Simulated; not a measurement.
# LaAg (Pm-3m): a soft mode frozen in, part 2 of 3

Which phase does LaAg (Pm-3m) fall into along its unstable mode, and how much energy does it gain?

DFT PBEsol, scalar-relativistic, plane waves, PAW; PAW set soft_1.

So far, highest frequency on the path or at a solved wavevector (cm⁻¹): step 2 (the dispersion) 107. Also lowest frequency on the path (cm⁻¹): step 2 -23.2.

## Step 4: The mode frozen in, largest atomic shift 0.22 Å

The atoms are moved along the unstable eigenvector, the largest shift by 0.22 Å, with the cell fixed.

Contents of input.yaml:

```yaml
crystal:
  lattice:
    - [-3.7526062995, 0.0, 0.0]
    - [0.0, -3.7526062995, -3.7526062995]
    - [0.0, -3.7526062995, 3.7526062995]
  atoms:
    - { symbol: La, position: [0.5, -0.0226016442, 0.4926317632] }
    - { symbol: La, position: [0.5, 0.5226016442, 0.0073682368] }
    - { symbol: Ag, position: [0.0, 0.4605867395, 0.5128488988] }
    - { symbol: Ag, position: [0.0, 0.0394132605, -0.0128488988] }
kpoints:
  mp_grid: { grid: [12, 8, 8] }
hamiltonian:
  xc: pbesol
  pseudopotentials: { kind: paw, paw: { folder: soft_1 }, xc_functional: pbe }
scf:
  occupations: { method: methfessel_paxton, width: 0.2 }
output:
  forces: true
  stress: true
  eigenvalues: true
```

The run is started by

```
dft run input.yaml --threads 4 --pin off --max-ram 10240MiB --backend cpu --events-out ev --progress --plain --runs-dir out
```

Numbers of over 12 decimals in the logs are rounded to 6 here.

What it wrote:

```text
[...]
Crystal: 4 atoms, lattice volume = 105.689 Å³
Basis set: ecut = 420 eV, 2045 PW (Γ), exchange–correlation on 54×72×72 points (8 copies of the dense FFT grid, shifted against one another)
Bands: 36, of which v1, the nominal top of the filled ones, is band 30 counted from 1 (29 counted from 0)
Symmetry: 4 space group operations
[...]
k-points: 238 of 768
[...]
k-point 0: bands = [... 26 lower, 9.0957, 10.7413, 13.3723, 13.4686, 14.2133, 14.2683, 14.3233, 14.9435, ... 8 higher]
  k-point 1: bands = [... 26 lower, 9.0571, 10.7660, 13.3384, 13.4851, 13.8419, 14.3097, 14.6091, 14.8853, ... 8 higher]
  k-point 2: bands = [... 26 lower, 8.9721, 10.7771, 13.0595, 13.5355, 13.7884, 14.3682, 14.6445, 14.7270, ... 8 higher]
  k-point 237: bands = [... 26 lower, 10.6655, 10.7179, 13.7398, 14.0012, 14.2006, 14.2103, 14.4756, 14.6749, ... 8 higher]
[key lines of the parts left out:]
SCF converged after 11 iterations
Free energy (F): -27368.458439 eV
Fermi energy:    13.343726 eV
P = ⅓ Tr σ = -0.4771 GPa (-4.771 kbar)
```

Wall time 20 s (4 threads of Arm Neoverse V2, shared host); peak memory 1 GiB; 78 s of CPU time.

This step gave:

* pressure: -0.4771 GPa
* energy from the undistorted cell: -2.849 meV/atom

The energy, extrapolated to zero smearing, is -2.85 meV/atom against the undistorted cell.

The run ends at a pressure of -0.48 GPa, with forces up to 0.031 eV/Å.

## Step 5: Energy along the mode, all amplitudes (two of the runs are shown above)

An imaginary frequency means negative curvature, so the energy should fall and then rise again as anharmonic terms take over.

Numbers from this step:

| Property | Result |
| --- | --- |
| depth at the lowest point sampled | 2.849 meV/atom |
| largest atomic shift at that point | 0.22 Å |

The energy from the parent by largest atomic shift:

```csv
largest atomic shift (Å),energy from the parent (meV/atom)
0.000,0
0.040,-0.123
0.080,-0.486
0.140,-1.41
0.220,-2.85
0.320,-2.41
0.450,11.5
```

Displacement at unit largest shift by atom:

| atom | x (Å) | y (Å) | z (Å) | size |
| --- | --- | --- | --- | --- |
| La1 | 0.000 | 0.511 | 0.260 | 0.573 |
| La2 | 0.000 | -0.511 | -0.260 | 0.573 |
| Ag3 | 0.000 | 0.453 | 0.891 | 1.000 |
| Ag4 | 0.000 | -0.453 | -0.891 | 1.000 |

The lowest of the steps tried is at 0.22 Å, 2.85 meV/atom below the parent; the bottom of the well need not coincide with a step.

## Step 6: Relaxation from the frozen mode

Starting from the lowest point found, all atoms and the cell are let go, so that strain and other modes of the same symmetry can join in.

input.yaml: that of step 4 with these lines changed.

```diff
@@ -21 +21,6 @@
   eigenvalues: true
+relax:
+  adjacent_minimum: "off"
+  f_tol: 0.002
+  max_steps: 120
+  cell: { stress_tol: 0.03 }
```

What it wrote:

```text
[...]
Crystal: 4 atoms, lattice volume = 105.689 Å³
Basis set: ecut = 420 eV, 2045 PW (Γ), exchange–correlation on 54×72×72 points (8 copies of the dense FFT grid, shifted against one another)
Bands: 36, of which v1, the nominal top of the filled ones, is band 30 counted from 1 (29 counted from 0)
Symmetry: 4 space group operations
[...]
k-points: 238 of 768
[...]
SCF iter   1: F=—  HF=-27378.942693 eV  |F-HF|=—  |Δ(HF+E_count)|=         —  Δρ=2.52e-1  dr2=1.14e2  ethr=3.10e-3  ⟨swp⟩=4.2  Hψ=64651  notcnv=0
[...]
SCF iter  11: F=-27368.458439 eV  HF=-27368.458439 eV  |F-HF|=6.68e-9  |Δ(HF+E_count)|=   1.18e-9  S|Δr|=    0.00e0  Δρ=2.52e-6  dr2=7.50e-9  ethr=5.59e-11  ⟨swp⟩=2.9  Hψ=32477  notcnv=0
SCF 1 converged in 11 iterations: F = -27368.458439 eV  dr2 = 7.50e-9
[...]
relax step   1: F+E_penalty+E_count = -27368.45843926 eV  Δ(F+E_penalty+E_count) = +0.000e0 eV  max|allowed force component| = 3.137e-2 eV/Å  Δτ_max = 0.0000 Å  P = -0.477 GPa  Ω = 105.689 Å³  (11 SCF iters, dr2 threshold 1.00e-7 eV, accepted)
Crystal: 4 atoms, lattice volume = 104.425 Å³
Bands: 42, of which v1, the nominal top of the filled ones, is band 30 counted from 1 (29 counted from 0)
[...]
SCF iter   6: F=-27368.465724 eV  HF=-27368.465724 eV  |F-HF|=3.71e-8  |Δ(HF+E_count)|=   1.45e-7  S|Δr|=    0.00e0  Δρ=6.90e-6  dr2=8.41e-8  ethr=6.67e-10  ⟨swp⟩=9.2  Hψ=54040  notcnv=0
SCF 2 converged in 6 iterations: F = -27368.465724 eV  dr2 = 8.41e-8
relax step   2: F+E_penalty+E_count = -27368.46572435 eV  Δ(F+E_penalty+E_count) = -7.285e-3 eV  max|allowed force component| = 4.286e-2 eV/Å  Δτ_max = 0.0126 Å  P = +0.113 GPa  Ω = 104.425 Å³  energy of the carried Pulay correction = +2.093e-4 eV  (6 SCF iters, dr2 threshold 4.00e-7 eV, accepted)
Crystal: 4 atoms, lattice volume = 103.204 Å³
Basis set: ecut = 420 eV, 2009 PW (Γ), exchange–correlation on 54×72×72 points (8 copies of the dense FFT grid, shifted against one another)
[...]
SCF iter   7: F=-27368.480123 eV  HF=-27368.480123 eV  |F-HF|=4.68e-8  |Δ(HF+E_count)|=   3.75e-7  S|Δr|=    0.00e0  Δρ=9.15e-6  dr2=1.11e-7  ethr=5.72e-10  ⟨swp⟩=10.1  Hψ=57393  notcnv=0
SCF 3 converged in 7 iterations: F = -27368.480123 eV  dr2 = 1.11e-7
relax step   3: F+E_penalty+E_count = -27368.48012302 eV  Δ(F+E_penalty+E_count) = -1.440e-2 eV  max|allowed force component| = 7.912e-2 eV/Å  Δτ_max = 0.0599 Å  P = +0.196 GPa  Ω = 103.204 Å³  energy of the carried Pulay correction = +4.141e-4 eV  (7 SCF iters, dr2 threshold 3.43e-7 eV, accepted)
[... from here on, the SCF cycles and remarks between the steps are left out ...]
relax step   4: F+E_penalty+E_count = -27368.42536355 eV  Δ(F+E_penalty+E_count) = +5.476e-2 eV  max|allowed force component| = 4.861e-1 eV/Å  Δτ_max = 0.1968 Å  P = +0.486 GPa  Ω = 100.141 Å³  energy of the carried Pulay correction = +9.382e-4 eV  (8 SCF iters, dr2 threshold 3.91e-7 eV, rejected (line search))
relax step   5: F+E_penalty+E_count = -27368.50030999 eV  Δ(F+E_penalty+E_count) = -2.019e-2 eV  max|allowed force component| = 5.318e-2 eV/Å  Δτ_max = 0.0984 Å  P = +0.099 GPa  Ω = 102.380 Å³  energy of the carried Pulay correction = +5.535e-4 eV  (11 SCF iters, accepted)
relax step   6: F+E_penalty+E_count = -27368.50843132 eV  Δ(F+E_penalty+E_count) = -8.121e-3 eV  max|allowed force component| = 1.202e-2 eV/Å  Δτ_max = 0.0711 Å  P = +0.023 GPa  Ω = 102.006 Å³  energy of the carried Pulay correction = +6.172e-4 eV  (7 SCF iters, dr2 threshold 1.77e-7 eV, accepted)
relax step   7: F+E_penalty+E_count = -27368.50838464 eV  Δ(F+E_penalty+E_count) = +4.668e-5 eV  max|allowed force component| = 1.293e-2 eV/Å  Δτ_max = 0.0089 Å  P = -0.068 GPa  Ω = 102.077 Å³  energy of the carried Pulay correction = +6.050e-4 eV  (6 SCF iters, dr2 threshold 3.68e-8 eV, rejected (line search))
relax step   8: F+E_penalty+E_count = -27368.50862098 eV  Δ(F+E_penalty+E_count) = -1.897e-4 eV  max|allowed force component| = 2.431e-3 eV/Å  Δτ_max = 0.0063 Å  P = +0.022 GPa  Ω = 102.002 Å³  energy of the carried Pulay correction = +6.179e-4 eV  (9 SCF iters, accepted)
relax step   9: F+E_penalty+E_count = -27368.50851606 eV  Δ(F+E_penalty+E_count) = +1.049e-4 eV  max|allowed force component| = 6.455e-3 eV/Å  Δτ_max = 0.0007 Å  P = -0.116 GPa  Ω = 102.224 Å³  energy of the carried Pulay correction = +5.800e-4 eV  (7 SCF iters, dr2 threshold 3.69e-10 eV, rejected (line search))
relax step  10: F+E_penalty+E_count = -27368.50861973 eV  Δ(F+E_penalty+E_count) = +1.248e-6 eV  max|allowed force component| = 5.755e-5 eV/Å  Δτ_max = 0.0006 Å  P = +0.000 GPa  Ω = 102.031 Å³  energy of the carried Pulay correction = +6.129e-4 eV  (8 SCF iters, accepted)
Basis set: ecut = 420 eV, 1995 PW (Γ), exchange–correlation on 54×80×72 points (8 copies of the dense FFT grid, shifted against one another)
[...]
SCF iter   6: F=-27368.508146 eV  HF=-27368.508146 eV  |F-HF|=1.46e-11  |Δ(HF+E_count)|=  7.28e-12  S|Δr|=    0.00e0  Δρ=6.83e-8  dr2=8.21e-12  ethr=1.00e-12  ⟨swp⟩=6.1  Hψ=41934  notcnv=0
SCF 11 converged in 6 iterations: F = -27368.508146 eV  dr2 = 8.21e-12
relax step  11: F+E_penalty+E_count = -27368.50814603 eV  Δ(F+E_penalty+E_count) = +4.737e-4 eV  max|allowed force component| = 8.660e-5 eV/Å  Δτ_max = 0.0000 Å  P = -0.002 GPa  Ω = 102.031 Å³  stress off target by 7.41e-3 GPa  SCF on the basis re-selected at this cell (its energy is not comparable with the rows above)  (6 SCF iters)
basis re-selected at this cell: Δ(F+E_penalty+E_count) = +4.737e-4 eV, ΔP = -0.002 GPa vs the last step (what re-selecting the basis moved, of the pressure what is left beyond the Pulay correction that the steps carried, after the strain that the cell walked since its last selection, with what the two solves' SCF thresholds leave and, on support functions, any second-order correction that the steps lacked; it is no measure of the basis error at this ecutwfc). The dense FFT grid was sized anew with the basis: this SCF ran on 27×40×36 points, the steps before it on 27×36×36, so part of this shift can come from that change (see relax.cell in the input reference). [rest of the remark cut]
SCF converged after 6 iterations
[...]
Free energy (F): -27368.508146 eV
[...]
Internal energy: -27368.510005 eV  (E = F + TS)
E sigma→0 (E₀):  -27368.508611 eV
Entropy (-TS):   0.001859 eV (0.465 meV/atom)
Fermi energy:    13.832878 eV
[...]
--- Forces (eV/Å), atoms counted from 1 ---
  atom   1  La    -0.00000000     0.00001616     0.00007827
  atom   2  La     0.00000000    -0.00001616    -0.00007827
  atom   3  Ag     0.00000000     0.00008660     0.00003172
  atom   4  Ag    -0.00000000    -0.00008660    -0.00003172
  max |Σ_I F_I| component: 0.00e0 eV/Å
--- Stress (GPa, compression-positive) ---
       -0.000723      -0.000000      -0.000000
       -0.000000      -0.002199       0.005441
       -0.000000       0.005441      -0.001726
  P = ⅓ Tr σ = -0.0015 GPa (-0.015 kbar)
--- Band table (eV; the first three rows and the last of 238) ---
  k-point 0: bands = [... 26 lower, 9.6154, 11.3224, 13.5751, 13.7742, 14.8733, 14.9258, 15.1512, 15.4904, ... 8 higher]
  k-point 1: bands = [... 26 lower, 9.5801, 11.4078, 13.5511, 13.8365, 14.6135, 14.9179, 15.3365, 15.4937, ... 8 higher]
  k-point 2: bands = [... 26 lower, 9.5418, 11.5504, 13.3980, 13.9948, 14.5241, 14.9199, 15.3870, 15.4175, ... 8 higher]
  k-point 237: bands = [... 26 lower, 11.0714, 11.0715, 13.9774, 13.9776, 14.7025, 14.7026, 15.3678, 15.3680, ... 8 higher]
--- Relaxed structure (10 steps of the walk, 7 accepted, 1 SCFs on fresh bases) ---
  F+E_penalty+E_count = -27368.50814603 eV   max|allowed force component| = 8.660e-5 eV/Å   (the final SCF, on the basis selected at the relaxed cell)
  cell:  # Å, volume = 102.0314 Å³
    - [-3.759238, 0.0, 0.0]
    - [0.0, -3.886089, -3.886063]
    - [0.0, -3.492161, 3.492136]
  atoms:
    - { symbol: La, position: [0.500000, -0.045887, 0.499992] }
    - { symbol: La, position: [0.500000, 0.545887, 8.025524267096795e-6] }
    - { symbol: Ag, position: [0.0, 0.422275, 0.500009] }
    - { symbol: Ag, position: [0.0, 0.077725, -9.144479784631288e-6] }
```

Elapsed: 3.2 min, on 4 threads; peak memory 1.1 GiB; 13 min of CPU time.

Relaxation path:

```csv
step,energy less that of the first step (eV),largest force component (eV/Å),pressure (GPa),volume (Å³)
1,0.0000,0.0314,-0.48,105.69
2,-0.0073,0.0429,0.11,104.43
3,-0.0217,0.0791,0.20,103.20
4,0.0331,0.4861,0.49,100.14
5,-0.0419,0.0532,0.10,102.38
6,-0.0500,0.0120,0.02,102.01
7,-0.0499,0.0129,-0.07,102.08
8,-0.0502,0.0024,0.02,102.00
9,-0.0501,0.0065,-0.12,102.22
10,-0.0502,0.0001,0.00,102.03
11*,-0.0497,0.0001,0.00,102.03
```

Relaxation steps marked * repeat the geometry before them on a plane-wave basis chosen anew for their cell, so energy and pressure can jump there. Relaxation steps 4, 7, 9 were tried and not accepted.

Forces are held to the 4 operations that the run works with; a distortion that breaks them can't arise in this run.

```csv
cell as run,before,after,change
a (Å),3.753,3.759,+0.2 %
b (Å),5.307,5.496,+3.6 %
c (Å),5.307,4.939,-6.9 %
volume (Å³/atom),26.42,25.51,-3.5 %
```

The atoms that moved most (Å, as changes of fractional coordinates times the final cell):

```
atom     dx      dy      dz  length
 Ag3  0.000   0.194   0.104   0.220
 Ag4  0.000  -0.194  -0.104   0.220
 La2  0.000  -0.065  -0.116   0.133
 La1  0.000   0.065   0.116   0.133
```

The relaxed structure:

```xyz
4
Lattice="-3.7592 0.0000 0.0000 0.0000 -3.8861 -3.8861 0.0000 -3.4922 3.4921" Properties=species:S:1:pos:R:3 pbc="T T T"
La   -1.8796   -1.5677    1.9244
La   -1.8796   -2.1214   -2.1213
Ag    0.0000   -3.3871    0.1051
Ag    0.0000   -0.3020   -0.3021
```

This step gave:

| Item | Value |
| --- | --- |
| pressure | -0.001550 GPa |
| volume per atom | 25.51 Å³ |

The distorted start has space group P2/m; the relaxation ends in Pmma.

## Step 7: The new phase in its own primitive cell

The relaxed structure is symmetrised, reduced to its primitive cell and relaxed tightly, as its phonons need.

input.yaml, the sections that differ from step 6:

```yaml
crystal:
  lattice:
    - [4.9386439725, 0.0, 0.0]
    - [0.0, 3.7592380796, 0.0]
    - [0.0, 0.0, 5.4957417101]
  atoms:
    - { symbol: La, position: [0.25, 0.5, 0.7041132393] }
    - { symbol: La, position: [0.75, 0.5, 0.2958867607] }
    - { symbol: Ag, position: [0.25, 0.0, 0.1722751416] }
    - { symbol: Ag, position: [0.75, 0.0, 0.8277248584] }
kpoints:
  mp_grid: { grid: [8, 12, 8] }
relax:
  adjacent_minimum: "off"
  f_tol: 0.001
  max_steps: 60
  cell: { stress_tol: 0.01 }
# hamiltonian, scf, output: as in step 6
```

What it wrote:

```text
[...]
Crystal: 4 atoms, lattice volume = 102.031 Å³
Basis set: ecut = 420 eV, 1995 PW (Γ), exchange–correlation on 72×54×80 points (8 copies of the dense FFT grid, shifted against one another)
Bands: 36, of which v1, the nominal top of the filled ones, is band 30 counted from 1 (29 counted from 0)
Symmetry: 8 space group operations
[...]
k-points: 175 of 768
[...]
--- Relaxed structure (1 steps of the walk, 1 accepted, 1 SCFs on fresh bases) ---
[...]
cell:  # Å, volume = 102.0314 Å³
    - [4.9386439725, 0.0, 0.0]
    - [0.0, 3.7592380796, 0.0]
    - [0.0, 0.0, 5.4957417101]
  atoms:
    - { symbol: La, position: [0.25, 0.5, 0.704113] }
    - { symbol: La, position: [0.750000, 0.5, 0.295887] }
    - { symbol: Ag, position: [0.25, 0.0, 0.172275] }
    - { symbol: Ag, position: [0.750000, 0.0, 0.827725] }
[key lines of the parts left out:]
SCF converged after 7 iterations
Free energy (F): -27368.508146 eV
Fermi energy:    13.832878 eV
P = ⅓ Tr σ = -0.0015 GPa (-0.015 kbar)
```

It took 24 s on 4 threads; peak memory 0.77 GiB.

Little changed from the start: no atom moved by 0.005 Å and no cell edge by 0.1 %.

Numbers from this step:

- pressure: -0.001546 GPa

The largest force component left is 0.083 meV/Å and the pressure is -0.002 GPa, within the tolerances set. The cell now holds 25.51 Å³/atom.

(Continued in part 3 of 3.)

[Logs are printed without paths, hosts, clocks, repeated set-up lines and the standing remarks that a program may print on its own settings, such as how far it seeks lower states.]

[Hosts, paths, dates, database ids (printed as entryN), source tags and the programs' standing remarks are cut or masked in the printed files.]
